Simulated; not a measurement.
# InGa2N3 (Cmc2_1): G0W0 against the exchange fraction of its start, part 2 of 2

Wanted: the sensitivity of G0W0 for InGa2N3 (Cmc2_1) to the exact-exchange fraction.

G0W0 on a series of starts, plane waves, PAW. Known limits of the many-body steps: not at the basis limit; no spin-orbit coupling; coarse k mesh.

So far. Step 5 (Start PBE with 35 % screened exact exchange): Against the run with 3×3×2 mesh, 649 empty bands, screening to 150 eV, PAW set soft_1 files on PBE with 20 % screened exact exchange, the gap moves by +0.37 eV, while the start moved by +0.72 eV.

## 6. Start PBE with 40 % screened exact exchange

This step: G0W0 on PBE with a share 0.4 of screened exact exchange (omega 0.2078 1/A), plane waves, PAW; PAW set soft_1.

File input.yaml:

```yaml
crystal:
  lattice:
    - [5.0043409607, -2.8865205108, 0.0]
    - [5.0043409607, 2.8865205108, 0.0]
    - [0.0, 0.0, 5.390303]
  atoms:
    - { symbol: In, position: [0.325265, 0.674735, 0.989696] }
    - { symbol: In, position: [0.674735, 0.325265, 0.489696] }
    - { symbol: Ga, position: [0.007088, 0.333852, 0.992575] }
    - { symbol: Ga, position: [0.666148, 0.992912, 0.992575] }
    - { symbol: Ga, position: [0.992912, 0.666148, 0.492575] }
    - { symbol: Ga, position: [0.333852, 0.007088, 0.492575] }
    - { symbol: "N", position: [0.026825, 0.333679, 0.358883] }
    - { symbol: "N", position: [0.666321, 0.973175, 0.358883] }
    - { symbol: "N", position: [0.973175, 0.666321, 0.858883] }
    - { symbol: "N", position: [0.333679, 0.026825, 0.858883] }
    - { symbol: "N", position: [0.307445, 0.692555, 0.395389] }
    - { symbol: "N", position: [0.692555, 0.307445, 0.895389] }
kpoints:
  mp_grid: { grid: [3, 3, 2] }
hamiltonian:
  xc:
    exchange: pbe
    correlation: pbe
    exx: { coeff: 0.4, omega: 0.2078 }
  pseudopotentials: { kind: paw, paw: { folder: soft_1 } }
scf:
  occupations: { method: fixed }
gw:
  n_empty_bands: 649
  ecut_chi: 150.0
  qp_bands: [v4, c4]
  qp_kpoints: band_edges
  screening: { model: contour_deformation }
```

Started as:

```bash
dft run input.yaml --threads 2 --pin off --max-ram 92160MiB --backend cuda --events-out ev --progress --plain --runs-dir out --devices 1 --max-vram 13GiB
```

Numbers of over 12 decimals in the logs are rounded to 6 here.

The log of the run:

```text
[...]
GPUs: using 1 of 1 available (devices: 1).
[...]
GPU FFT provider: cuFFT
GPU libraries: cuBLAS 13.8.2, cuFFT 12.4.0, cuSOLVER 12.3.4
Crystal: 12 atoms, lattice volume = 155.727 Å³
Basis set: ecut = 420 eV, 3007 PW (Γ)
Bands: 66, of which v1, the nominal top of the filled ones, is band 54 counted from 1 (53 counted from 0)
Symmetry: 4 space group operations
[...]
k-points: 8 of 18
[...]
0    57     15.0852    -6.4030    -3.9999   -10.3467  0.8419    15.0290    15.0289  root
     0    58     15.1385    -6.5027    -4.0164   -10.4664  0.8410    15.0857    15.0857  root
[...]
7    55     14.0439    -8.4627    -4.0286   -12.5265  0.8314    14.0791    14.0791  root
     7    56     14.0439    -8.4627    -4.0286   -12.5265  0.8314    14.0791    14.0791  root
     7    57     14.6155    -7.9973    -4.0632   -12.0901  0.8335    14.6451    14.6451  root
     7    58     14.6155    -7.9973    -4.0632   -12.0901  0.8335    14.6451    14.6451  root
[key lines of the parts left out:]
Free energy (F): -28650.517495 eV
Fermi energy:    8.105265 eV
```

Run time: 1.8 min. Hardware: 1 × NVIDIA H100 80GB HBM3 (shared by 6 runs) with 2 threads of AMD EPYC 7R13 (Zen 3), shared host; peak memory 2.3 GiB; 2.1 min of CPU time.

This step gave:

* bands summed: 703
* RPA ε∞ on this mesh (eigenvalues): 4.676, 4.678, 4.793
* plane waves in the screening matrix: 647
* G0W0 gap on the mesh: 2.601 eV
* k of the valence top: 0, 0, 0
* k of the conduction bottom: 0, 0, 0
* starting gap on the mesh: 2.733 eV
* least direct G0W0 gap on the computed points: 2.601 eV

Against the run with 3×3×2 mesh, 649 empty bands, screening to 150 eV, PAW set soft_1 files on PBE with 35 % screened exact exchange, the gap moves by +0.11 eV, while the start moved by +0.25 eV.

## 7. Start PBE with 60 % screened exact exchange

This step: G0W0 on PBE with a share 0.6 of screened exact exchange (omega 0.2078 1/A), plane waves, PAW; PAW set soft_1.

Changes to input.yaml since step 6:

```diff
@@ -24,3 +24,3 @@
     correlation: pbe
-    exx: { coeff: 0.4, omega: 0.2078 }
+    exx: { coeff: 0.6, omega: 0.2078 }
   pseudopotentials: { kind: paw, paw: { folder: soft_1 } }
```

The log of the run:

```text
[...]
GPUs: using 1 of 1 available (devices: 1).
[...]
GPU FFT provider: cuFFT
GPU libraries: cuBLAS 13.8.2, cuFFT 12.4.0, cuSOLVER 12.3.4
Crystal: 12 atoms, lattice volume = 155.727 Å³
Basis set: ecut = 420 eV, 3007 PW (Γ)
Bands: 66, of which v1, the nominal top of the filled ones, is band 54 counted from 1 (53 counted from 0)
Symmetry: 4 space group operations
[...]
k-points: 8 of 18
[...]
0    57     15.3490    -6.0812    -3.8459    -9.7886  0.8617    15.2106    15.2104  root
     0    58     15.4092    -6.1680    -3.8598    -9.8867  0.8610    15.2683    15.2681  root
[...]
7    55     14.4095    -8.0299    -3.8740   -11.7811  0.8528    14.2868    14.2867  root
     7    56     14.4095    -8.0299    -3.8740   -11.7811  0.8528    14.2868    14.2867  root
     7    57     14.9847    -7.6306    -3.9028   -11.4097  0.8542    14.8611    14.8609  root
     7    58     14.9847    -7.6306    -3.9028   -11.4097  0.8542    14.8611    14.8609  root
[key lines of the parts left out:]
Free energy (F): -28659.237593 eV
Fermi energy:    7.411270 eV
```

The job ended after 2.6 min (1 × NVIDIA H100 80GB HBM3 (shared by 6 runs) with 2 threads; peak memory 2.3 GiB).

Numbers from this step:

```
bands summed                                 : 703
RPA ε∞ on this mesh (eigenvalues)            : 3.847, 3.848, 3.934
plane waves in the screening matrix          : 647
G0W0 gap on the mesh                         : 3.033 eV
k of the valence top                         : 0, 0, 0
k of the conduction bottom                   : 0, 0, 0
starting gap on the mesh                     : 3.778 eV
least direct G0W0 gap on the computed points : 3.033 eV
```

Against the run with 3×3×2 mesh, 649 empty bands, screening to 150 eV, PAW set soft_1 files on PBE with 40 % screened exact exchange, the gap moves by +0.43 eV, while the start moved by +1.05 eV.

## 8. The series

All with 3×3×2 mesh, 649 empty bands, screening to 150 eV, PAW set soft_1 files. The hybrids mix exact exchange into PBE, at short range alone; the row at zero is PBE. Times are wall times on 1 × NVIDIA H100 80GB HBM3 (shared by 6 runs) with 2 threads of AMD EPYC 7R13 (Zen 3), shared host, good to a factor of about two.

```
exact-exchange fraction  starting gap (eV)  G0W0 gap (eV)  shift (eV)  mean RPA ε∞     time
                      0               0.89           1.53       +0.64        16.84     37 s
                   0.05               1.10           1.68       +0.58        11.86    2 min
                    0.2               1.76           2.12       +0.35         6.66  3.2 min
                   0.35               2.48           2.49      +0.004         5.03  2.2 min
                    0.4               2.73           2.60       −0.13         4.72  1.8 min
                    0.6               3.78           3.03       −0.74         3.88  2.6 min
```

How the two edges are built up, in eV (the quasiparticle level is the starting level plus Σx plus Σc less Vxc):

```
                                  run               edge  start      Σx     Σc     Vxc     Z     QP
                                  PBE        valence top   9.38  -23.10   2.98  -19.73  0.71   8.99
                                  PBE  conduction bottom  10.27  -11.52  -3.57  -15.34  0.74  10.52
PBE with 60 % screened exact exchange        valence top   7.41  -22.77   2.36  -21.16  0.82   8.17
PBE with 60 % screened exact exchange  conduction bottom  11.19  -10.01  -3.47  -13.50  0.85  11.20
```

For a hybrid start, Vxc holds its share of exact exchange.

## 9. Outcome

```yaml
pbe: start 0.89 eV, G0W0 1.53 eV
pbe_with_5_screened_exact_exchange: start 1.10 eV, G0W0 1.68 eV
pbe_with_20_screened_exact_exchange: start 1.76 eV, G0W0 2.12 eV
pbe_with_35_screened_exact_exchange: start 2.48 eV, G0W0 2.49 eV
pbe_with_40_screened_exact_exchange: start 2.73 eV, G0W0 2.60 eV
pbe_with_60_screened_exact_exchange: start 3.78 eV, G0W0 3.03 eV
known_limits: not at the basis limit; no spin-orbit coupling; coarse k mesh
```

From 0 to 0.6 the starting gap changes by +2.89 eV and the G0W0 gap by +1.50 eV, while the mean ε∞ goes from 16.84 to 3.88. The correction changes sign near 0.35, where start and G0W0 agree at about 2.49 eV. Bands and cutoff are finite, so the gap is not at the basis limit. The miss can reach some tenths of an eV and take either sign; the mesh is an error of its own. The 3×3×2 mesh is coarse for this cell (its supercell is 11 Å along the shortest edge). The RPA ε∞ on it, from the PBE start, is 16.78, 16.82 and 16.93; such meshes misread the long-range screening, most where the gap is narrow. The many-body steps are scalar-relativistic: spin-orbit coupling is not in them.

[Paths, hosts, dates, memory and timing lines, banners, echoed tables and standing remarks are left out of the program output.]

[Logs are printed without paths, hosts, clocks, repeated set-up lines and the standing remarks that a program may print on its own settings, such as how far it seeks lower states.]

[Runs of the session that timed out or met a known fault of the program may be left out.]

[Cells called generated may have been cut or substituted from an entry of the Crystallography Open Database or the Materials Project.]

[Hosts, paths, dates, database ids (printed as entryN), source tags and the programs' standing remarks are cut or masked in the printed files.]
